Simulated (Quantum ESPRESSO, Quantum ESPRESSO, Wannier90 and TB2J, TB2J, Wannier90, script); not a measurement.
# TB2J couplings of CrI2 against self-consistent energies

Aim: exchange couplings of CrI2 from a Wannier model, and a test of them on the energies of other orders.

Calculated with Quantum ESPRESSO, Wannier90 and TB2J; PBE with U = 3.5 eV on Cr, plane waves, collinear spins.

## Step 1: The starting structure

The structure is monoclinic, space group C2/m (No. 12). Conventional cell: a = 7.871 Å, b = 3.947 Å, c = 8.096 Å, α = 90.00°, β = 115.40°, γ = 90.00°. Nearest to Cr lie 6 I at 2.74 to 3.37 Å. I has 3 Cr at 2.74 to 3.37 Å nearest. Farther neighbours and most contacts between anions are not listed.

The cell is taken from the Materials Project. The cell comes from a database of computed structures and need not be a phase that has been made.

## Step 2: The magnetic state

Isotropic couplings come from the two spin channels of a collinear state, so this run has no spin–orbit coupling. It also sets the energy scale for the windows.

Starting order: parallel moments.

The input, scf.in:

```
&control
  calculation = 'scf', prefix = 'w', outdir = './tmp', pseudo_dir = './pseudo'
/
&system
  ibrav = 0, nat = 3, ntyp = 2
  ecutwfc = 71
  occupations = 'smearing', smearing = 'fd', degauss = 0.003675
  nbnd = 21
  nspin = 2
  starting_magnetization(1) = 0.321
/
&electrons
  conv_thr = 1e-09, mixing_beta = 0.4, mixing_mode = 'plain', electron_maxstep = 100
/
CELL_PARAMETERS angstrom
 3.93545200 -1.97348300 0.00000000
 3.93545200 1.97348300 0.00000000
 -3.47249500 0.00000000 7.31389600
ATOMIC_SPECIES
 Cr 1.0 Cr.upf
 I 1.0 I.upf
ATOMIC_POSITIONS crystal
 Cr 0.00000000 0.00000000 0.00000000
 I 0.27636300 0.27636300 0.77673800
 I 0.72363700 0.72363700 0.22326200
K_POINTS automatic
 5 5 3 0 0 0
HUBBARD ortho-atomic
 U Cr-3d 3.5
```

Command:

```
$ OMP_NUM_THREADS=1 mpirun -n 4 pw.x -nk 4 -in scf.in > scf.out
```

Numbers of over 12 decimals in the logs are rounded to 6 here.

What it wrote:

```text
[excerpt: banner, timings and solver notes left out]
Program PWSCF v.7.5 starts
     bravais-lattice index     =            0
     lattice parameter (alat)  =       8.3196  a.u.
     unit-cell volume          =     766.6610 (a.u.)^3
     number of atoms/cell      =            3
     number of atomic types    =            2
     number of electrons       =        28.00
     number of Kohn-Sham states=           21
     kinetic-energy cutoff     =      71.0000  Ry
     charge density cutoff     =     284.0000  Ry
     scf convergence threshold =      1.0E-09
     mixing beta               =       0.4000
     number of iterations used =            8  plain     mixing
     Exchange-correlation= PBE
                           (   1   4   3   4   0   0   0)
     Hubbard projectors: ortho-atomic
     Hubbard parameters of DFT+U (Dudarev formulation) in eV:
     U(Cr-3d) =  3.5000
     Internal variables: lda_plus_u =T, lda_plus_u_kind = 0
     Internal variables: orbital_resolved =F, hub_pot_fix =F, apply_U = F
     celldm(1)=   8.319608  celldm(2)=   0.000000  celldm(3)=   0.000000
     celldm(4)=   0.000000  celldm(5)=   0.000000  celldm(6)=   0.000000
     crystal axes: (cart. coord. in units of alat)
               a(1) = (   0.893904  -0.448259   0.000000 )
               a(2) = (   0.893904   0.448259   0.000000 )
               a(3) = (  -0.788747   0.000000   1.661288 )
     reciprocal axes: (cart. coord. in units 2 pi/alat)
               b(1) = (  0.559344 -1.115426  0.265566 )
               b(2) = (  0.559344  1.115426  0.265566 )
               b(3) = ( -0.000000  0.000000  0.601943 )
     PseudoPot. # 1 for Cr read from file:
     ./pseudo/Cr.upf
     Pseudo is Norm-conserving + core correction, Zval = 14.0
     Generated using ONCVPSP code by D. R. Hamann
     PseudoPot. # 2 for I  read from file:
     ./pseudo/I.upf
     Pseudo is Norm-conserving + core correction, Zval =  7.0
     Generated using ONCVPSP code by D. R. Hamann
     atomic species   valence    mass     pseudopotential
     Cr               14.00     1.00000     Cr( 1.00)
     I                 7.00     1.00000     I ( 1.00)
     Starting magnetic structure
     atomic species   magnetization
     Cr              0.321
     I               0.000
      4 Sym. Ops., with inversion, found
[... cut ...]
     1.8454   2.1848   2.3230   2.3703   7.2077   7.9647   8.4583   8.5262
     8.8155   9.0789   9.2744  10.4164  11.2966
          k = 0.4475 0.0000 0.4131 (  7740 PWs)   bands (ev):
   -64.4424 -36.1406 -36.1330 -35.1722  -8.5619  -8.3453  -0.0196   0.5669
     1.8375   2.1589   2.2116   2.3423   7.1913   7.9512   8.5007   8.8047
     8.8161   9.0372   9.5580  10.3803  11.3763
          k = 0.4475 0.0000 0.0118 (  7736 PWs)   bands (ev):
   -64.4424 -36.1406 -36.1329 -35.1722  -8.5774  -8.3296   0.1290   0.5904
     1.4954   2.1656   2.1808   2.3952   7.2710   7.8977   8.7112   8.8164
     8.9647   9.5199   9.7734  10.0914  11.0115
          k = 0.0000-0.8923-0.0000 (  7744 PWs)   bands (ev):
   -64.4427 -36.1426 -36.1325 -35.1720  -8.3936  -8.2706   0.0893   0.5986
     1.1851   1.5632   2.1297   2.2177   7.7050   7.7910   8.5885   8.6248
     8.9016   9.3828   9.4840  10.3627  11.7660
          k = 0.0000-0.8923 0.2006 (  7734 PWs)   bands (ev):
   -64.4427 -36.1425 -36.1325 -35.1720  -8.4040  -8.2612   0.2205   0.6701
     1.1920   1.5475   1.9058   2.0579   7.5803   7.9504   8.6341   8.7082
     9.0078   9.6793   9.9050  11.0850  11.5026
     the Fermi energy is     4.2184 ev
!    total energy              =    -229.74990539 Ry
     estimated scf accuracy    <          4.2E-10 Ry
     smearing contrib. (-TS)   =      -0.00000014 Ry
     internal energy E=F+TS    =    -229.74990525 Ry
     The total energy is F=E-TS. E is the sum of the following terms:
     one-electron contribution =    -185.66247014 Ry
     hartree contribution      =      99.38747957 Ry
     xc contribution           =     -42.51783023 Ry
     ewald contribution        =    -101.02754725 Ry
     Hubbard energy            =       0.07046279 Ry
     total magnetization       =     4.00 Bohr mag/cell
     absolute magnetization    =     4.55 Bohr mag/cell
     convergence has been achieved in  12 iterations
     XML data file, charge density, pseudopotentials, collected wavefunctions
     Called by init_run:
     Called by electrons:
     Called by c_bands:
     Called by *egterg:
     Called by h_psi:
                                        0.00s GPU  (     604 calls)
     General routines
     Parallel routines
     Hubbard U routines
=------------------------------------------------------------------------------=
   JOB DONE.
=------------------------------------------------------------------------------=
=------------------------------------------------------------------------------=
   JOB DONE.
=------------------------------------------------------------------------------=
```

Wall time 50 s (4 MPI ranks of Arm Neoverse V1, shared host); 3.3 min of CPU time.

Read from the output:

```yaml
fermi_energy: 4.218 eV
magnetization: 4 μB
absolute_magnetization: 4.55 μB
```

Spin moment in the sphere by atom:

```csv
atom,spin moment in the sphere (μB)
Cr1,3.79
I2,-0.09
I3,-0.09
```

The run ends ferromagnetic, in the typed pattern.

## Step 3: Non-self-consistent run

This interface needs every point of a uniform mesh, without symmetry, and many empty states for the outer window.

The input, nscf.in:

```
&control
  calculation = 'nscf', prefix = 'w', outdir = './tmp', pseudo_dir = './pseudo', verbosity = 'low'
/
&system
  ibrav = 0, nat = 3, ntyp = 2
  ecutwfc = 71
  occupations = 'smearing', smearing = 'fd', degauss = 0.003675
  nbnd = 27
  nspin = 2
  starting_magnetization(1) = 0.321
  nosym = .true., noinv = .true.
/
&electrons
  conv_thr = 1e-09, mixing_beta = 0.4, mixing_mode = 'plain', electron_maxstep = 100, diago_full_acc = .true.
/
CELL_PARAMETERS angstrom
 3.93545200 -1.97348300 0.00000000
 3.93545200 1.97348300 0.00000000
 -3.47249500 0.00000000 7.31389600
ATOMIC_SPECIES
 Cr 1.0 Cr.upf
 I 1.0 I.upf
ATOMIC_POSITIONS crystal
 Cr 0.00000000 0.00000000 0.00000000
 I 0.27636300 0.27636300 0.77673800
 I 0.72363700 0.72363700 0.22326200
K_POINTS crystal
27
 0.0000000000 0.0000000000 0.0000000000 0.03703704
 0.0000000000 0.0000000000 0.3333333333 0.03703704
 0.0000000000 0.0000000000 0.6666666667 0.03703704
 ... (the rest of the uniform mesh)
HUBBARD ortho-atomic
 U Cr-3d 3.5
```

Command:

```
$ OMP_NUM_THREADS=1 mpirun -n 4 pw.x -nk 4 -in nscf.in > nscf.out
```

What it wrote:

```text
[excerpt: banner, timings and solver notes left out]
[banner, memory and clock lines left out]
     bravais-lattice index     =            0
     lattice parameter (alat)  =       8.3196  a.u.
     unit-cell volume          =     766.6610 (a.u.)^3
     number of atoms/cell      =            3
     number of atomic types    =            2
     number of electrons       =        28.00
     number of Kohn-Sham states=           27
     kinetic-energy cutoff     =      71.0000  Ry
     charge density cutoff     =     284.0000  Ry
[...]
14.1309  14.5355  15.2356
          k = 0.7458-0.0000 0.7554 (  7739 PWs)   bands (ev):
   -64.4427 -36.1407 -36.1331 -35.1721  -8.6417  -8.3501   0.0753   0.7461
     1.8926   2.2100   2.2771   2.4239   7.2052   7.9772   8.5451   8.6813
     8.7435   8.9785   9.6937  10.4466  11.4693  12.0920  12.3581  12.3941
    14.4634  14.9396  15.3908
     the Fermi energy is     4.2825 ev
     (compare with:     4.2184 eV, computed in scf)
     XML data file, pseudopotentials, collected wavefunctions
                                        0.00s GPU  (     724 calls)
     Hubbard U routines
     Hubbard U routines
```

The job ended after 54 s (4 MPI ranks).

## Step 4: The interface to Wannier90, spin up

Overlaps and projections are written for Wannier90; the same call with spin_component = 'down' serves the other channel.

The input, pw2wan.in:

```
&inputpp
  outdir = './tmp', prefix = 'w', seedname = 'w_up'
  write_mmn = .true., write_amn = .true., spin_component = 'up'
/
```

Command:

```
$ OMP_NUM_THREADS=1 mpirun -n 4 pw2wannier90.x -in pw2wan.in > pw2wannier90_up.out
```

What it wrote:

```text
[excerpt: banner, timings and solver notes left out]
[banner, memory and clock lines left out]
     Reading nscf_save data
     ./tmp/w.save/
     IMPORTANT: XC functional enforced from input :
     Exchange-correlation= PBE
                           (   1   4   3   4   0   0   0)
     Any further DFT definition will be discarded
     Please, verify this is what you really want
     Reading collected, re-writing distributed wavefunctions
      Spin CASE ( up )
  Wannier mode is: standalone
  -----------------
  *** Reading nnkp
  -----------------
[...]
[... cut ...]
    1.117633    0.000000    0.370899  1  2  1    1.000000
    1.117633    0.000000    0.370899  1  3  1    1.000000
  Reading data about k-point neighbours
  All neighbours are found
  Opening pp-files
  *** Compute  A projections
  Number of local k points =       54
  AMN calculated
  ---------------
  *** Compute  M
  ---------------
  Number of local k points =       54
  MMN calculated
  *** Orbital terms are not computed
  *** SHC terms are not computed
  ----------------
  *** Write bands
  ----------------
  *** Plot info is not printed
  *** Parity info is not printed
  ------------
  *** Stop pp
  ------------
     Internal routines:
     Internal routines:
```

It took 12 s on 4 MPI ranks.

## Step 5: Wannier90, spin up

The subspace is chosen for smoothness across the zone with the frozen states kept; with no localisation steps the functions are the projections of the trial orbitals on that subspace.

The input, w_up.win:

```
num_wann = 14
num_bands = 23
exclude_bands = 1-4
dis_win_max = 13.79
dis_froz_max = 6.22
dis_num_iter = 200
dis_conv_tol = 1e-7
dis_mix_ratio = 0.8
num_iter = 0
conv_tol = 1e-6
conv_window = 4
num_print_cycles = 50
guiding_centres = true
write_hr = true
write_xyz = true
begin projections
f=0.000000,0.000000,0.000000:s;d
f=0.276363,0.276363,0.776738:s;p
f=0.723637,0.723637,0.223262:s;p
end projections
begin unit_cell_cart
ang
 3.93545200 -1.97348300 0.00000000
 3.93545200 1.97348300 0.00000000
 -3.47249500 0.00000000 7.31389600
end unit_cell_cart
begin atoms_frac
Cr 0.00000000 0.00000000 0.00000000
I 0.27636300 0.27636300 0.77673800
I 0.72363700 0.72363700 0.22326200
end atoms_frac
mp_grid = 3 3 3
begin kpoints
 0.0000000000 0.0000000000 0.0000000000
 0.0000000000 0.0000000000 0.3333333333
 0.0000000000 0.0000000000 0.6666666667
 ... (the rest of the uniform mesh)
end kpoints
```

Command:

```
$ OMP_NUM_THREADS=1 mpirun -n 4 wannier90.x w_up > wannier90_up.out
```

What it wrote:

```text
[excerpt: banners, tables of k-points and intermediate centres left out]
                                    SYSTEM
                                    ------
                              Lattice Vectors (Ang)
                    a_1     3.935452  -1.973483   0.000000
                    a_2     3.935452   1.973483   0.000000
                    a_3    -3.472495   0.000000   7.313896
                   Unit Cell Volume:     113.60744  (Ang^3)
                        Reciprocal-Space Vectors (Ang^-1)
                    b_1     0.798280  -1.591903   0.379008
[...]
 All done: wannier90 exiting
```

This step gave:

* gauge-invariant spread: 15.88 Å²
* diagonal spread: 0.01744 Å²
* off-diagonal spread: 5.693 Å²
* total spread: 21.59 Å²

Interpolated by postw90 (geninterp) along a path through the zone, the model misses the run's bands near the Fermi energy by 37 meV r.m.s. (130 meV at most).

## Step 6: Wannier90, spin down

w_dn.win is the same file as w_up.win; the overlaps are those of the other spin channel.

Command:

```
$ OMP_NUM_THREADS=1 mpirun -n 4 wannier90.x w_dn > wannier90_dn.out
```

What it wrote:

```text
[excerpt: banners, tables of k-points and intermediate centres left out]
                                    SYSTEM
                                    ------
                              Lattice Vectors (Ang)
                    a_1     3.935452  -1.973483   0.000000
                    a_2     3.935452   1.973483   0.000000
                    a_3    -3.472495   0.000000   7.313896
                   Unit Cell Volume:     113.60744  (Ang^3)
                        Reciprocal-Space Vectors (Ang^-1)
                    b_1     0.798280  -1.591903   0.379008
[...]
 All done: wannier90 exiting
```

Read from the output:

| Quantity | Value |
| --- | --- |
| gauge-invariant spread | 16.83 Å² |
| diagonal spread | 0.01588 Å² |
| off-diagonal spread | 5.724 Å² |
| total spread | 22.57 Å² |

Interpolated by postw90 (geninterp) along a path through the zone, the model misses the run's bands near the Fermi energy by 7.5 meV r.m.s. (38 meV at most).

## Step 7: Couplings by TB2J, mesh 7×7×3

TB2J builds Green's functions from the two spin models and rotates the on-site exchange splitting of each magnetic atom.

Command:

```
$ OMP_NUM_THREADS=1 wann2J.py --posfile POSCAR --efermi 4.2184 --kmesh 7 7 3 --elements Cr --prefix_up w_up --prefix_down w_dn --emin -14.4 --nz 60 --rcut 8 --np 1 --output_path TB2J_results > tb2j.out
```

What it wrote:

```text
TB2J version 0.9.22
Copyright (C) 2018-2026  TB2J group.
This software is distributed with the 2-Clause BSD License, without any warranty. For more details, see the LICENSE file delivered with this software.
Reading atomic structure from file ./POSCAR.
Reading Wannier90 hamiltonian: spin up.
Reading Wannier90 hamiltonian: spin down.
Starting to calculate exchange.
Using CPU for calculation.
starting to prepare eigenvalues and eigenvectors for 147 k-points...
Finished preparing eigenvalues and eigenvectors.
starting to prepare eigenvalues and eigenvectors for 147 k-points...
Finished preparing eigenvalues and eigenvectors.
A gap is found at -13.889800, set emin to it.
Green's function Calculation started.
All calculation finished. The results are in TB2J_results directory.
```

The first shells (meV; mean, least and largest); the sums below use all pairs:

```csv
pair,distance (Å),pairs,mean,least,largest
Cr-Cr,3.947,2,3.74,3.74,3.74
Cr-Cr,4.403,4,0.243,0.243,0.243
Cr-Cr,7.109,4,0.0217,0.0217,0.0217
Cr-Cr,7.590,4,0.044,0.044,0.044
```

[end of part 1 of 2]

[Logs and program files are shortened in this print: banners, set-up blocks, solver, clock and traceback lines can be left out without a mark of their own.]

[Logs are printed without paths, hosts, clocks, repeated set-up lines and the standing remarks that a program may print on its own settings, such as how far it seeks lower states.]

[Hosts, paths, dates, database ids (printed as entryN), source tags and the programs' standing remarks are cut or masked in the printed files.]

[Where a cell is said to come from a database of computed structures, the database is the Materials Project.]

[Lattice constants of own cells that a recipe calls measured were typed without a cited source.]
